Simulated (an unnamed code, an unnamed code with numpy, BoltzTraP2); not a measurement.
## Strain and the band edges of LiF

Wanted: volume and shear deformation potentials of LiF, with elastic constants from the same runs. The cell was relaxed beforehand at this level; its volume lies 5.1 % under that of the starting entry.

Method: DFT LDA, scalar-relativistic, plane waves, PAW, in the unnamed code.

### Step 1. The starting structure

The structure is hexagonal, space group P6_3mc (No. 186). The conventional cell has a = 3.029 Å, b = 3.029 Å, c = 4.659 Å, α = 90.00°, β = 90.00°, γ = 120.00°. Nearest to Li lie 4 F at 1.82 to 1.83 Å. Nearest to F lie 4 Li at 1.82 to 1.83 Å. Farther neighbours and most contacts between anions are not listed.

### Step 2. Tight relaxation

The runs that follow take small differences, which need a base closer to rest than an ordinary relaxation gives.

File input.yaml:

```yaml
crystal:
  lattice:
    - [3.0293214283, 0.0, 0.0]
    - [-1.5146607141, 2.6234693131, 0.0]
    - [0.0, 0.0, 4.6590731672]
  atoms:
    - { symbol: Li, position: [0.3333333333, 0.6666666667, 0.3839139501] }
    - { symbol: Li, position: [0.6666666667, 0.3333333333, 0.8839139501] }
    - { symbol: F, position: [0.3333333333, 0.6666666667, 0.9910840499] }
    - { symbol: F, position: [0.6666666667, 0.3333333333, 0.4910840499] }
kpoints:
  mp_grid: { grid: [9, 9, 6] }
hamiltonian:
  xc: lda
scf:
  occupations: { method: fixed }
output:
  forces: true
  stress: true
  eigenvalues: true
relax:
  adjacent_minimum: "off"
  f_tol: 0.001
  max_steps: 60
  cell: { stress_tol: 0.01 }
```

Started as:

```
dft run input.yaml --threads 2 --pin off --max-ram 5120MiB --backend cpu --events-out ev --progress --plain --runs-dir out
```

Numbers of over 12 decimals in the logs are rounded to 6 here.

Log:

```text
Engine: dft, aarch64-unknown-linux-gnu
Pseudopotentials: kind: paw
Pseudopotential: Li, paw, valence charge 3, recommended cutoff 420 eV (normal), Li.paw
Pseudopotential: F, paw, valence charge 7, recommended cutoff 420 eV (normal), F.paw
Functional definition: SPW92
  exchange = slater_x
  correlation = pw_c
Crystal: 4 atoms, lattice volume = 37.027 Å³
Basis set: ecut = 420 eV, 711 PW (Γ)
[...]
cell:  # Å, volume = 37.0208 Å³
    - [3.030517, -2.887897128788377e-11, 0]
    - [-1.515259, 2.624505, 0]
    - [0, 0, 4.654587]
  atoms:
    - { symbol: Li, position: [0.333333, 0.666667, 0.384116] }
    - { symbol: Li, position: [0.666667, 0.333333, 0.884116] }
    - { symbol: F, position: [0.333333, 0.666667, 0.990882] }
    - { symbol: F, position: [0.666667, 0.333333, 0.490882] }
[key lines of the parts left out:]
SCF converged after 4 iterations
Free energy (F): -1997.209238 eV
Fermi energy:    -0.709567 eV
P = ⅓ Tr σ = -0.0009 GPa (-0.009 kbar)
```

The job ended after 8.4 s (2 threads of Arm Neoverse V2, shared host; peak memory 0.31 GiB).

Little changed from the start: no atom moved by 0.005 Å and no cell edge by 0.1 %.

This step gave:

```
free energy                         : -1997.2092 eV
pressure                            : -9.40e-4 GPa
energy per atom                     : -499.3023 eV
volume per atom                     : 9.255 Å³
VBM k                               : 0, 0, 0
CBM k                               : 0, 0, 0
gap on the ground-state mesh        : 7.836 eV
direct gap on the ground-state mesh : 7.836 eV
```

### Step 3. Curvature at the band edges

Central differences along 13 directions give the curvature at each extremum. Two step lengths are used, which the caption names.

File input.yaml:

```yaml
crystal:
  lattice:
    - [3.0305173268, 0.0, 0.0]
    - [-1.5152586634, 2.6245049916, 0.0]
    - [0.0, 0.0, 4.6545873751]
  atoms:
    - { symbol: Li, position: [0.3333333333, 0.6666666667, 0.384115548] }
    - { symbol: Li, position: [0.6666666667, 0.3333333333, 0.884115548] }
    - { symbol: F, position: [0.3333333333, 0.6666666667, 0.990882452] }
    - { symbol: F, position: [0.6666666667, 0.3333333333, 0.490882452] }
kpoints:
  mp_grid: { grid: [9, 9, 6] }
hamiltonian:
  xc: lda
scf:
  occupations: { method: gaussian, width: 0.01 }
  n_extra_bands: 10
output:
  eigenvalues: true
  eigenstates:
    kpoints:
      - [0.0, 0.0, 0.0]
      - [0.003858575, -0.001929287, 0.0]
      - [0.0, 0.003341624, 0.0]
      - [0.0, 0.0, 0.005926405]
      - [0.002728424, 0.000998673, 0.0]
      - [0.002728424, -0.003727097, 0.0]
      - [0.002728424, -0.001364212, 0.004190601]
      - [0.002728424, -0.001364212, -0.004190601]
      [... 98 more points cut here ...]
checkpoint:
  read: start.run
  write: ck
  compress: false
  write_wavefunctions: false
  write_every: 100000
```

Log:

```text
[...]
Crystal: 4 atoms, lattice volume = 37.021 Å³
Basis set: ecut = 420 eV, 711 PW (Γ)
Bands: 20, of which v1, the nominal top of the filled ones, is band 10 counted from 1 (9 counted from 0)
Symmetry: 12 space group operations
[...]
k-points: 48 of 486 (time reversal used)
[...]
--- Band table (eV; the first three rows and the last of 48) ---
  k-point 0: bands = [... 6 lower, -1.3420, -0.9501, -0.9501, -0.7096, 7.1260, 11.5408, 14.9967, 17.7068, ... 6 higher]
  k-point 1: bands = [... 6 lower, -1.3161, -0.9772, -0.9772, -0.8984, 7.3491, 11.0277, 15.4383, 17.7108, ... 6 higher]
  k-point 2: bands = [... 6 lower, -1.2449, -1.2449, -1.0489, -1.0489, 7.9728, 9.9815, 16.2995, 17.7793, ... 6 higher]
  k-point 47: bands = [... 6 lower, -2.2424, -2.2424, -1.1290, -1.1290, 11.7315, 11.7315, 12.7788, 12.7788, ... 6 higher]
[key lines of the parts left out:]
SCF converged after 2 iterations
Free energy (F): -1997.209238 eV
Fermi energy:    3.208207 eV
```

The job ended after 3.7 s (2 threads; peak memory 0.29 GiB).

Numbers from this step:

| Item | Value |
| --- | --- |
| gap | 7.835 eV |
| least direct gap at the extrema | 7.835 eV |

Principal masses from central differences at 0.008 and 0.03 1/Å; none where several bands meet, where no mass tensor could be fitted or where the gap at the point is too small for a parabola. Band extrema:

```csv
band,point,k1,k2,k3,valleys in the zone,degeneracy,E - E_VBM (eV),direct gap there (eV),m1 (m_e),m2 (m_e),m3 (m_e),DOS mass of one valley (m_e),conductivity mass (m_e),non-parabolicity (1/eV)
conduction,Γ,0,0,0,1,1,7.835,7.835,0.847,0.882,0.882,0.87,0.87,-
valence,Γ,0,0,0,1,1,0,7.835,0.995,6.16,6.2,3.36,2.26,-
```

The refined gap is 7.835 eV, within a few meV of the value on the ground-state mesh.

### Step 4. Strained cell: uniform, +0.5 %

Uniform scaling of the cell gives the volume potentials and the stiffness against it.

The cell differs from the one that the last finished run ended in (a 3.031 → 3.046 Å, b 3.031 → 3.046 Å, c 4.655 → 4.678 Å).

File input.yaml:

```yaml
crystal:
  lattice:
    - [3.0456699134, 0.0, 0.0]
    - [-1.5228349567, 2.6376275166, 0.0]
    - [0.0, 0.0, 4.677860312]
  atoms:
    - { symbol: Li, position: [0.3333333333, 0.6666666667, 0.384115548] }
    - { symbol: Li, position: [0.6666666667, 0.3333333333, 0.884115548] }
    - { symbol: F, position: [0.3333333333, 0.6666666667, 0.990882452] }
    - { symbol: F, position: [0.6666666667, 0.3333333333, 0.490882452] }
kpoints:
  mp_grid: { grid: [9, 9, 4] }
hamiltonian:
  xc: lda
scf:
  occupations: { method: gaussian, width: 0.01 }
  n_extra_bands: 7
output:
  forces: true
  stress: true
  eigenvalues: true
  eigenstates: { kpoints: [[0.0, 0.0, 0.0], [0.0, 0.0, 0.0]] }
  write_potential: true
  volumetric_format: npy
relax:
  adjacent_minimum: "off"
  f_tol: 0.002
  max_steps: 30
```

Log:

```text
[...]
--- Relaxed structure (3 steps of the walk, 3 accepted, 0 SCFs on fresh bases) ---
  F+E_penalty+E_count = -1997.20747059 eV   max|allowed force component| = 8.176e-6 eV/Å
  atoms:
    - { symbol: Li, position: [0.333333, 0.666667, 0.383983] }
    - { symbol: Li, position: [0.666667, 0.333333, 0.883983] }
    - { symbol: F, position: [0.333333, 0.666667, 0.991015] }
    - { symbol: F, position: [0.666667, 0.333333, 0.491015] }
[key lines of the parts left out:]
SCF converged after 4 iterations
Free energy (F): -1997.207471 eV
Fermi energy:    3.063135 eV
P = ⅓ Tr σ = -0.9495 GPa (-9.495 kbar)
```

Run time: 3.2 s. Hardware: 2 threads; peak memory 0.29 GiB.

No atom moved by 0.005 Å in the relaxation.

A gap read on the k-mesh alone can miss the band edges.

From the run's Fermi level; bands 1 to 10 are filled. Levels at the listed points:

```csv
k1,k2,k3,band 8 (eV),band 9 (eV),band 10 (eV),band 11 (eV),band 12 (eV),band 13 (eV)
0,0,0,-4.112,-4.112,-3.877,3.877,8.273,11.68
0,0,0,-4.112,-4.112,-3.877,3.877,8.273,11.68
```

The pressure is -0.95 GPa.

### Step 5. Strained cell: uniform, -0.5 %

The opposite sign, so that central differences cancel the even orders.

The cell differs from the one that the last finished run ended in (a 3.046 → 3.015 Å, b 3.046 → 3.015 Å, c 4.678 → 4.631 Å).

Edit input.yaml of step 4 so:

```diff
@@ -2,5 +2,5 @@
   lattice:
-    - [3.0456699134, 0.0, 0.0]
-    - [-1.5228349567, 2.6376275166, 0.0]
-    - [0.0, 0.0, 4.677860312]
+    - [3.0153647402, 0.0, 0.0]
+    - [-1.5076823701, 2.6113824667, 0.0]
+    - [0.0, 0.0, 4.6313144382]
   atoms:
```

Log:

```text
[...]
Crystal: 4 atoms, lattice volume = 36.468 Å³
Basis set: ecut = 420 eV, 711 PW (Γ)
Bands: 17, of which v1, the nominal top of the filled ones, is band 10 counted from 1 (9 counted from 0)
[... 1 set-up line as in the run before ...]
[...]
k-points: 36 of 324 (time reversal used)
[...]
--- Relaxed structure (3 steps of the walk, 3 accepted, 0 SCFs on fresh bases) ---
  F+E_penalty+E_count = -1997.20735718 eV   max|allowed force component| = 5.417e-6 eV/Å
  atoms:
    - { symbol: Li, position: [0.333333, 0.666667, 0.384242] }
    - { symbol: Li, position: [0.666667, 0.333333, 0.884242] }
    - { symbol: F, position: [0.333333, 0.666667, 0.990756] }
    - { symbol: F, position: [0.666667, 0.333333, 0.490756] }
[key lines of the parts left out:]
SCF converged after 4 iterations
Free energy (F): -1997.207357 eV
Fermi energy:    3.356679 eV
P = ⅓ Tr σ = 1.0144 GPa (10.144 kbar)
```

Wall time 3.2 s (2 threads); peak memory 0.29 GiB.

Hardly anything moved in the relaxation; the energy changed by under 0.2 meV an atom.

From the run's Fermi level; bands 1 to 10 are filled. Levels at the listed points:

```csv
k1,k2,k3,band 8 (eV),band 9 (eV),band 10 (eV),band 11 (eV),band 12 (eV),band 13 (eV)
0,0,0,-4.207,-4.207,-3.96,3.96,8.393,11.9
0,0,0,-4.207,-4.207,-3.96,3.96,8.393,11.9
```

The pressure is 1.01 GPa.

### Step 6. Strained cell: along x, +0.5 %

A stretch along x gives the potentials and stresses for that axis.

The cell differs from the one that the last finished run ended in (a 3.015 → 3.046 Å, b 3.015 → 3.034 Å, c 4.631 → 4.655 Å).

Edit input.yaml of step 5 so:

```diff
@@ -2,5 +2,5 @@
   lattice:
-    - [3.0153647402, 0.0, 0.0]
-    - [-1.5076823701, 2.6113824667, 0.0]
-    - [0.0, 0.0, 4.6313144382]
+    - [3.0456699134, 0.0, 0.0]
+    - [-1.5228349567, 2.6245049916, 0.0]
+    - [0.0, 0.0, 4.6545873751]
   atoms:
```

Log:

```text
[...]
Crystal: 4 atoms, lattice volume = 37.206 Å³
Basis set: ecut = 420 eV, 719 PW (Γ)
Bands: 17, of which v1, the nominal top of the filled ones, is band 10 counted from 1 (9 counted from 0)
Symmetry: 4 space group operations
[...]
k-points: 75 of 324 (time reversal used)
[...]
--- Relaxed structure (3 steps of the walk, 3 accepted, 0 SCFs on fresh bases) ---
  F+E_penalty+E_count = -1997.20883751 eV   max|allowed force component| = 5.419e-4 eV/Å
  atoms:
    - { symbol: Li, position: [0.333096, 0.666192, 0.384423] }
    - { symbol: Li, position: [0.666904, 0.333808, 0.884423] }
    - { symbol: F, position: [0.332823, 0.665645, 0.990575] }
    - { symbol: F, position: [0.667177, 0.334355, 0.490575] }
[key lines of the parts left out:]
SCF converged after 5 iterations
Free energy (F): -1997.208838 eV
Fermi energy:    3.162946 eV
P = ⅓ Tr σ = -0.3411 GPa (-3.411 kbar)
```

The job ended after 6.6 s (2 threads; peak memory 0.34 GiB).

No atom moved by 0.005 Å in the relaxation.

From the run's Fermi level; bands 1 to 10 are filled. Levels at the listed points:

```csv
k1,k2,k3,band 8 (eV),band 9 (eV),band 10 (eV),band 11 (eV),band 12 (eV),band 13 (eV)
0,0,0,-4.155,-4.141,-3.901,3.901,8.326,11.76
0,0,0,-4.155,-4.141,-3.901,3.901,8.326,11.76
```

### Step 7. Strained cell: along x, -0.5 %

The same strain reversed: the difference of the two runs gives the linear term.

The cell differs from the one that the last finished run ended in (a 3.046 → 3.015 Å, b 3.034 → 3.027 Å, γ 120.1 → 119.9°).

Edit input.yaml of step 6 so:

```diff
@@ -2,4 +2,4 @@
   lattice:
-    - [3.0456699134, 0.0, 0.0]
-    - [-1.5228349567, 2.6245049916, 0.0]
+    - [3.0153647402, 0.0, 0.0]
+    - [-1.5076823701, 2.6245049916, 0.0]
     - [0.0, 0.0, 4.6545873751]
```

Log:

```text
[...]
Crystal: 4 atoms, lattice volume = 36.836 Å³
Basis set: ecut = 420 eV, 711 PW (Γ)
Bands: 17, of which v1, the nominal top of the filled ones, is band 10 counted from 1 (9 counted from 0)
[... 1 set-up line as in the run before ...]
[...]
k-points: 75 of 324 (time reversal used)
[...]
--- Relaxed structure (3 steps of the walk, 3 accepted, 0 SCFs on fresh bases) ---
  F+E_penalty+E_count = -1997.20873005 eV   max|allowed force component| = 5.760e-4 eV/Å
  atoms:
    - { symbol: Li, position: [0.333569, 0.667139, 0.383807] }
    - { symbol: Li, position: [0.666431, 0.332861, 0.883807] }
    - { symbol: F, position: [0.333849, 0.667698, 0.991191] }
    - { symbol: F, position: [0.666151, 0.332302, 0.491191] }
[key lines of the parts left out:]
SCF converged after 5 iterations
Free energy (F): -1997.208730 eV
Fermi energy:    3.253951 eV
P = ⅓ Tr σ = 0.3463 GPa (3.463 kbar)
```

It took 6.8 s on 2 threads; peak memory 0.33 GiB.

Hardly anything moved in the relaxation; the energy changed by under 0.2 meV an atom.

From the run's Fermi level; bands 1 to 10 are filled. Levels at the listed points:

```csv
k1,k2,k3,band 8 (eV),band 9 (eV),band 10 (eV),band 11 (eV),band 12 (eV),band 13 (eV)
0,0,0,-4.176,-4.162,-3.935,3.935,8.339,11.81
0,0,0,-4.176,-4.162,-3.935,3.935,8.339,11.81
```

### Step 8. Strained cell: along z, +0.5 %

A stretch along z gives the potentials and stresses for that axis.

The cell differs from the one that the last finished run ended in (a 3.015 → 3.031 Å, c 4.655 → 4.678 Å; other edges change by under 0.2 %).

Edit input.yaml of step 7 so:

```diff
@@ -2,5 +2,5 @@
   lattice:
-    - [3.0153647402, 0.0, 0.0]
-    - [-1.5076823701, 2.6245049916, 0.0]
-    - [0.0, 0.0, 4.6545873751]
+    - [3.0305173268, 0.0, 0.0]
+    - [-1.5152586634, 2.6245049916, 0.0]
+    - [0.0, 0.0, 4.677860312]
   atoms:
```

Log:

```text
[...]
Crystal: 4 atoms, lattice volume = 37.206 Å³
Basis set: ecut = 420 eV, 711 PW (Γ)
Bands: 17, of which v1, the nominal top of the filled ones, is band 10 counted from 1 (9 counted from 0)
[... 1 set-up line as in the run before ...]
[...]
k-points: 36 of 324 (time reversal used)
[...]
--- Relaxed structure (3 steps of the walk, 3 accepted, 0 SCFs on fresh bases) ---
  F+E_penalty+E_count = -1997.20887247 eV   max|allowed force component| = 5.143e-4 eV/Å
  atoms:
    - { symbol: Li, position: [0.333333, 0.666667, 0.383354] }
    - { symbol: Li, position: [0.666667, 0.333333, 0.883354] }
    - { symbol: F, position: [0.333333, 0.666667, 0.991644] }
    - { symbol: F, position: [0.666667, 0.333333, 0.491644] }
[key lines of the parts left out:]
SCF converged after 5 iterations
Free energy (F): -1997.208872 eV
Fermi energy:    3.152612 eV
P = ⅓ Tr σ = -0.2914 GPa (-2.914 kbar)
```

It took 3.3 s on 2 threads; peak memory 0.29 GiB.

From the run's Fermi level; bands 1 to 10 are filled. Levels at the listed points:

```csv
k1,k2,k3,band 8 (eV),band 9 (eV),band 10 (eV),band 11 (eV),band 12 (eV),band 13 (eV)
0,0,0,-4.131,-4.131,-3.91,3.91,8.287,11.73
0,0,0,-4.131,-4.131,-3.91,3.91,8.287,11.73
```

### Step 9. Strained cell: along z, -0.5 %

The same strain reversed: the difference of the two runs gives the linear term.

The cell differs from the one that the last finished run ended in (c 4.678 → 4.631 Å).

Edit input.yaml of step 8 so:

```diff
@@ -4,3 +4,3 @@
     - [-1.5152586634, 2.6245049916, 0.0]
-    - [0.0, 0.0, 4.677860312]
+    - [0.0, 0.0, 4.6313144382]
   atoms:
```

Log:

```text
[...]
Crystal: 4 atoms, lattice volume = 36.836 Å³
Basis set: ecut = 420 eV, 711 PW (Γ)
Bands: 17, of which v1, the nominal top of the filled ones, is band 10 counted from 1 (9 counted from 0)
[... 1 set-up line as in the run before ...]
[...]
k-points: 36 of 324 (time reversal used)
[...]
--- Relaxed structure (4 steps of the walk, 4 accepted, 0 SCFs on fresh bases) ---
  F+E_penalty+E_count = -1997.20890684 eV   max|allowed force component| = 4.757e-4 eV/Å
  atoms:
    - { symbol: Li, position: [0.333333, 0.666667, 0.384875] }
    - { symbol: Li, position: [0.666667, 0.333333, 0.884875] }
    - { symbol: F, position: [0.333333, 0.666667, 0.990123] }
    - { symbol: F, position: [0.666667, 0.333333, 0.490123] }
[key lines of the parts left out:]
SCF converged after 2 iterations
Free energy (F): -1997.208907 eV
Fermi energy:    3.264360 eV
P = ⅓ Tr σ = 0.2941 GPa (2.941 kbar)
```

Elapsed: 4.2 s, on 2 threads; peak memory 0.29 GiB; 8.1 s of CPU time.

From the run's Fermi level; bands 1 to 10 are filled. Levels at the listed points:

```csv
k1,k2,k3,band 8 (eV),band 9 (eV),band 10 (eV),band 11 (eV),band 12 (eV),band 13 (eV)
0,0,0,-4.185,-4.185,-3.925,3.925,8.379,11.85
0,0,0,-4.185,-4.185,-3.925,3.925,8.379,11.85
```

### Step 10. Deformation potentials

Levels of different cells share no zero. Differences between bands need none; single edges are taken against the potential at the nuclei and a deep semicore band.

This step: DFT LDA, scalar-relativistic, plane waves, PAW (unnamed code with numpy post-processing).

This step gave:

| Item | Value |
| --- | --- |
| conduction volume potential | -3.275 eV, from the deepest semicore band |
| valence volume potential | 2.274 eV, from the deepest semicore band |
| longitudinal constants | 95.5, 95.5, 66.9 GPa, along x, y and z of the run's Cartesian frame, ions relaxed |
| modulus for uniform scaling (Voigt) | 65.5 GPa |
| bulk modulus | 62.4 GPa |
| volume deformation potential of the gap | -5.548 eV, dE_gap/dlnV |
| pressure coefficient of the gap | 70.1 meV/GPa |

Central differences at +-0.005; hydro per unit volume strain; mean over a degenerate set; potential at the nuclei: smooth potential under a Gaussian of 0.2 Å, mean over atoms; neither reference gives absolute potentials. Deformation, by row:

```csv
strain,band,point,kx (Å⁻¹),ky (Å⁻¹),kz (Å⁻¹),"dE/d(strain), from the electrostatic potential at the nuclei (eV)",the same from the deepest semicore band (eV),lowest branch less the mean (eV),highest branch less the mean (eV)
hydro,conduction,Γ,0,0,0,-4.476,-3.275,-,-
hydro,valence,Γ,0,0,0,1.073,2.274,-,-
xx,conduction,Γ,0,0,0,-4.389,-3.054,-,-
xx,valence,Γ,0,0,0,2.448,3.782,-,-
zz,conduction,Γ,0,0,0,-4.652,-3.724,-,-
zz,valence,Γ,0,0,0,-1.718,-0.79,-,-
```

One per cent more volume, by uniform scaling, moves the gap of 7.84 eV by -55 meV.

### Step 11. Outcome

| Item | Value |
| --- | --- |
| conduction volume potential | -3.275 eV, from the deepest semicore band |
| valence volume potential | 2.274 eV, from the deepest semicore band |
| longitudinal constants | 95.5, 95.5, 66.9 GPa, along x, y and z of the run's Cartesian frame, ions relaxed |
| modulus for uniform scaling (Voigt) | 65.5 GPa |
| bulk modulus | 62.4 GPa |
| volume deformation potential of the gap | -5.548 eV, dE_gap/dlnV |
| pressure coefficient of the gap | 70.1 meV/GPa |

The gap changes by -5.55 eV per unit of uniform volume strain, and by 70 meV per GPa of hydrostatic pressure. Uniform shrinking of the cell opens the gap. Pressure strains the axes unevenly, so the pressure coefficient follows from the strain along each axis and is not the volume potential over the bulk modulus. Differences between bands need no reference. Shifts of a single edge depend on the reference, and neither one used here is absolute. Heavy hole masses rest on level differences of a few meV, which the changing plane-wave count disturbs at this cutoff; they can be off by a quarter. Below cubic symmetry pressure strains the axes unequally, so the pressure coefficient is built from the potentials along the axes and differs from −a/B.

[Launcher and loader lines and one remark on files are left out of these logs.]

[Logs are printed without paths, hosts, clocks, repeated set-up lines and the standing remarks that a program may print on its own settings, such as how far it seeks lower states.]

[Hosts, paths, dates, database ids (printed as entryN), source tags and the programs' standing remarks are cut or masked in the printed files.]
